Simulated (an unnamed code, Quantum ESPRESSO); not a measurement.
**GdTl (Pm-3m): what goes wrong in a phonon run**

Wanted: the program's answer to mistakes in the inputs for GdTl (Pm-3m).

Method: DFT PBEsol, scalar-relativistic, plane waves, PseudoDojo norm-conserving, 4f in core pseudopotentials, in Quantum ESPRESSO 7.5.

### Step 1. The starting structure

Symmetry: Pm-3m, No. 221, cubic system. Conventional cell: a = 3.757 Å, b = 3.757 Å, c = 3.757 Å, α = 90.00°, β = 90.00°, γ = 90.00°. Nearest to Gd lie 8 Tl at 3.25 Å. Nearest to Tl lie 8 Gd at 3.25 Å. Farther neighbours are not listed.

### Step 2. Ground state

The response is built on this ground state, so it is converged far tighter than an energy would need. Occupations are smeared.

The input, scf.in:

```
 &control
    calculation='scf',
    prefix='x',
    outdir='./tmp',
    pseudo_dir='./pseudo',
    tprnfor=.true.,
    tstress=.true.,
 /
 &system
    ibrav=1,
    celldm(1)=7.09905158,
    nat=2,
    ntyp=2,
    ecutwfc=54.0,
    input_dft='pbesol',
    occupations='smearing',
    smearing='mv',
    degauss=0.02,
 /
 &electrons
    conv_thr=1.0d-12,
    mixing_beta=0.7,
    electron_maxstep=100,
 /
ATOMIC_SPECIES
 Gd    157.2500  Gd.upf
 Tl    204.3800  Tl.upf
ATOMIC_POSITIONS crystal
 Gd     0.000000000   0.000000000   0.000000000
 Tl     0.500000000   0.500000000   0.500000000
K_POINTS automatic
 8 8 8 0 0 0
```

On the command line:

```
$ OMP_NUM_THREADS=1 mpirun -n 4 pw.x -nk 4 -in scf.in > scf.out
```

What it wrote:

```text
[banners, grids, parts of the stress and lines that vanish by symmetry left out]
Program PWSCF v.7.5
     IMPORTANT: XC functional enforced from input :
     Exchange-correlation= PBESOL
                           (   1   4  10   8   0   0   0)
[...]
kinetic-energy cutoff     =      54.0000  Ry
     charge density cutoff     =     216.0000  Ry
     scf convergence threshold =      1.0E-12
[...]
Exchange-correlation= PBESOL
                           (   1   4  10   8   0   0   0)
[...]
48 Sym. Ops., with inversion, found
[...]
number of k points=    35  Marzari-Vanderbilt smearing, width (Ry)=  0.0200
[...]
c_bands:  1 eigenvalues not converged
[...]
End of self-consistent calculation
[...]
the Fermi energy is    12.6155 ev
!    total energy              =    -204.47603707 Ry
[...]
convergence has been achieved in  12 iterations
[...]
atom    1 type  1   force =     0.00000000    0.00000000    0.00000000
     atom    2 type  2   force =     0.00000000    0.00000000    0.00000000
     Total force =     0.000000     Total SCF correction =     0.000000
[...]
total   stress  (Ry/bohr**3)                   (kbar)     P=       -0.43
[...]
XML data file, charge density, pseudopotentials, collected wavefunctions

   JOB DONE.
```

Wall time 8.4 s (4 MPI ranks of Arm Neoverse V2, shared host); 33 s of CPU time.

Numbers from this step:

```
volume per atom   : 26.51 Å³
pressure          : -0.04300 GPa
gap on the k-mesh : 0 eV
```

The cell stands at -0.043 GPa, close enough for phonons.

### Step 3. Linear response at Γ

At q = 0 one unit cell holds all displacements; symmetry groups them into irreducible representations that are solved one by one. With smeared occupations no response to a homogeneous field can be asked.

The input, ph.in:

```
phonons
 &inputph
    prefix='x',
    outdir='./tmp',
    fildyn='g.dyn',
    tr2_ph=1.0d-18,
    alpha_mix(1)=0.4,
    nmix_ph=8,
 /
0.000000000 0.000000000 0.000000000
```

On the command line:

```
$ OMP_NUM_THREADS=1 mpirun -n 4 ph.x -nk 4 -in ph.in > ph.out
```

What it wrote:

```text
[banners, grids, parts of the stress and lines that vanish by symmetry left out]
[banner, memory and clock lines left out]
Program PHONON v.7.5

     ./tmp/x.save/

     IMPORTANT: XC functional enforced from input :
     Exchange-correlation= PBESOL
                           (   1   4  10   8   0   0   0)
     Any further DFT definition will be discarded
     Please, verify this is what you really want

     G-vector sticks info

     Reading collected, re-writing distributed wavefunctions in ./tmp/

     Number and degeneracy of irreps per q-point
       N         xq(1)         xq(2)         xq(3)   N irreps
       1   0.000000000   0.000000000   0.000000000       2
        3   3

     Calculation of q =    0.0000000   0.0000000   0.0000000

     phonons

     bravais-lattice index     =            1
     lattice parameter (alat)  =       7.0991  a.u.
     unit-cell volume          =     357.7676 (a.u.)^3
     number of atoms/cell      =            2
     number of atomic types    =            2
     kinetic-energy cut-off    =      54.0000  Ry
     charge density cut-off    =     216.0000  Ry
     convergence threshold     =      1.0E-18
     beta                      =       0.4000
     number of iterations used =            8
     Exchange-correlation= PBESOL
                           (   1   4  10   8   0   0   0)

     celldm(1)=    7.09905  celldm(2)=    0.00000  celldm(3)=    0.00000
     celldm(4)=    0.00000  celldm(5)=    0.00000  celldm(6)=    0.00000

     crystal axes: (cart. coord. in units of alat)
               a(1) = (  1.0000  0.0000  0.0000 )
               a(2) = (  0.0000  1.0000  0.0000 )
               a(3) = (  0.0000  0.0000  1.0000 )

     reciprocal axes: (cart. coord. in units 2 pi/alat)
               b(1) = (  1.0000  0.0000  0.0000 )
               b(2) = (  0.0000  1.0000  0.0000 )
               b(3) = (  0.0000  0.0000  1.0000 )

     Atoms inside the unit cell:

     Cartesian axes

     site n.  atom      mass           positions (alat units)
        1  Gd    157.2500   tau(    1) = (    0.00000    0.00000    0.00000  )
        2  Tl    204.3800   tau(    2) = (    0.50000    0.50000    0.50000  )

     Computing dynamical matrix for
                    q = (   0.0000000   0.0000000   0.0000000 )

     49 Sym.Ops. (with q -> -q+G )

     G cutoff =  275.7368  (  19213 G-vectors)     FFT grid: ( 36, 36, 36)

     number of k points=    35  Marzari-Vanderbilt smearing, width (Ry)=  0.0200
                       cart. coord. in units 2pi/alat
        k(    1) = (   0.0000000   0.0000000   0.0000000), wk =   0.0039062
        k(    2) = (   0.0000000   0.0000000   0.1250000), wk =   0.0234375
        k(    3) = (   0.0000000   0.0000000   0.2500000), wk =   0.0234375
        [... further k-points left out ...]

     PseudoPot. # 1 for Gd read from file:
     ./pseudo/Gd.upf
     Pseudo is Norm-conserving + core correction, Zval = 11.0
     Using radial grid of 1776 points,  7 beta functions with:
                l(1) =   0
                l(2) =   0
                l(3) =   1
                l(4) =   1
                l(5) =   2
                l(6) =   2
                l(7) =   3

     PseudoPot. # 2 for Tl read from file:
     ./pseudo/Tl.upf
     Pseudo is Norm-conserving + core correction, Zval = 13.0
     Using radial grid of 2008 points,  6 beta functions with:
                l(1) =   0
                l(2) =   0
                l(3) =   1
                l(4) =   1
                l(5) =   2
                l(6) =   2

     Mode symmetry, O_h (m-3m)  point group:

     Atomic displacements:
     There are    2 irreducible representations

     Representation     1      3 modes -  To be done

     Representation     2      3 modes -  To be done

     Alpha used in Ewald sum =   2.1000

     Representation #   1 modes #   1   2   3

     Self-consistent Calculation
      thresh= 1.000E-02 alpha_mix =  0.400 |ddv_scf|^2 =  3.575E-06
      thresh= 1.891E-04 alpha_mix =  0.400 |ddv_scf|^2 =  1.475E-08
      thresh= 1.215E-05 alpha_mix =  0.400 |ddv_scf|^2 =  3.251E-09
      thresh= 5.702E-06 alpha_mix =  0.400 |ddv_scf|^2 =  1.125E-10
      thresh= 1.061E-06 alpha_mix =  0.400 |ddv_scf|^2 =  5.551E-12
      thresh= 2.356E-07 alpha_mix =  0.400 |ddv_scf|^2 =  1.160E-13
      thresh= 3.406E-08 alpha_mix =  0.400 |ddv_scf|^2 =  2.288E-14
      thresh= 1.513E-08 alpha_mix =  0.400 |ddv_scf|^2 =  1.391E-16
      thresh= 1.179E-09 alpha_mix =  0.400 |ddv_scf|^2 =  7.924E-19

     End of self-consistent calculation

     Convergence has been achieved

     Representation #   2 modes #   4   5   6

     Self-consistent Calculation
      thresh= 1.000E-02 alpha_mix =  0.400 |ddv_scf|^2 =  1.134E-06
      thresh= 1.065E-04 alpha_mix =  0.400 |ddv_scf|^2 =  4.212E-08
      thresh= 2.052E-05 alpha_mix =  0.400 |ddv_scf|^2 =  2.900E-09
      thresh= 5.386E-06 alpha_mix =  0.400 |ddv_scf|^2 =  2.484E-10
      thresh= 1.576E-06 alpha_mix =  0.400 |ddv_scf|^2 =  2.364E-12
      thresh= 1.538E-07 alpha_mix =  0.400 |ddv_scf|^2 =  5.538E-14
      thresh= 2.353E-08 alpha_mix =  0.400 |ddv_scf|^2 =  1.018E-14
      thresh= 1.009E-08 alpha_mix =  0.400 |ddv_scf|^2 =  6.148E-17
      thresh= 7.841E-10 alpha_mix =  0.400 |ddv_scf|^2 =  7.413E-19

     End of self-consistent calculation

     Convergence has been achieved

     Number of q in the star =    1
     List of q in the star:
          1   0.000000000   0.000000000   0.000000000

     Diagonalizing the dynamical matrix

     q = (    0.000000000   0.000000000   0.000000000 )

 **************************************************************************
     freq (    1) =      -0.141315 [THz] =      -4.713777 [cm-1]
     freq (    2) =      -0.141315 [THz] =      -4.713777 [cm-1]
     freq (    3) =      -0.141315 [THz] =      -4.713777 [cm-1]
     freq (    4) =       2.528886 [THz] =      84.354565 [cm-1]
     freq (    5) =       2.528886 [THz] =      84.354565 [cm-1]
     freq (    6) =       2.528886 [THz] =      84.354565 [cm-1]
 **************************************************************************

     Mode symmetry, O_h (m-3m)  point group:

     freq (   1-   3) =         -4.7  [cm-1]   --> T_1u G_15  G_4- I
     freq (   4-   6) =         84.4  [cm-1]   --> T_1u G_15  G_4- I
```

It took 95 s on 4 MPI ranks.

This step gave:

```
largest acoustic frequency at the zone centre before the sum rule : -4.71 cm⁻¹
highest optical zone-centre mode (no LO-TO term)                  : 84.35 cm⁻¹
lowest optical zone-centre mode                                   : 84.35 cm⁻¹
```

The acoustic modes at Γ come out as far as 4.7 cm⁻¹ from zero, where they should vanish, a small numerical error.

### Step 4. Zone-centre response: no wavevector line

It starts from a fresh copy of the ground state of step 2.

The input, ph.in:

```
phonons
 &inputph
    prefix='x',
    outdir='./tmp',
    fildyn='b.dyn',
    tr2_ph=1.0d-18,
    alpha_mix(1)=0.4,
    nmix_ph=8,
 /
```

What it wrote:

```text
[banner, memory and clock lines left out]
Program PHONON v.7.5

 %%%%%%%%%%%%%%%%%%%%%%%%%%%%%%%%%%%%%%%%%%%%%%%%%%%%%%%%%%%%%%%%%%%%%%%%%%%%%%
     Error in routine phq_readin (1):
     reading xq
 %%%%%%%%%%%%%%%%%%%%%%%%%%%%%%%%%%%%%%%%%%%%%%%%%%%%%%%%%%%%%%%%%%%%%%%%%%%%%%

     stopping ...
[abort message of the MPI launcher left out]
[abort message of the MPI launcher left out]
```

It took 0.75 s on 4 MPI ranks.

The program refused the input: “Error in routine phq_readin (1): reading xq”.

The fault: no wavevector line.

Without ldisp the wavevector has to follow the namelist.

### Step 5. What came out

| Property | Result |
| --- | --- |
| No wavevector line (ph.x) | refused: Error in routine phq_readin (1): reading xq |

An error message ends the chain for no wavevector line.

[Host names and launcher messages were left out of these logs when they were recorded.]

[Logs are printed without paths, hosts, clocks, repeated set-up lines and the standing remarks that a program may print on its own settings, such as how far it seeks lower states.]

[Hosts, paths, dates, database ids (printed as entryN), source tags and the programs' standing remarks are cut or masked in the printed files.]
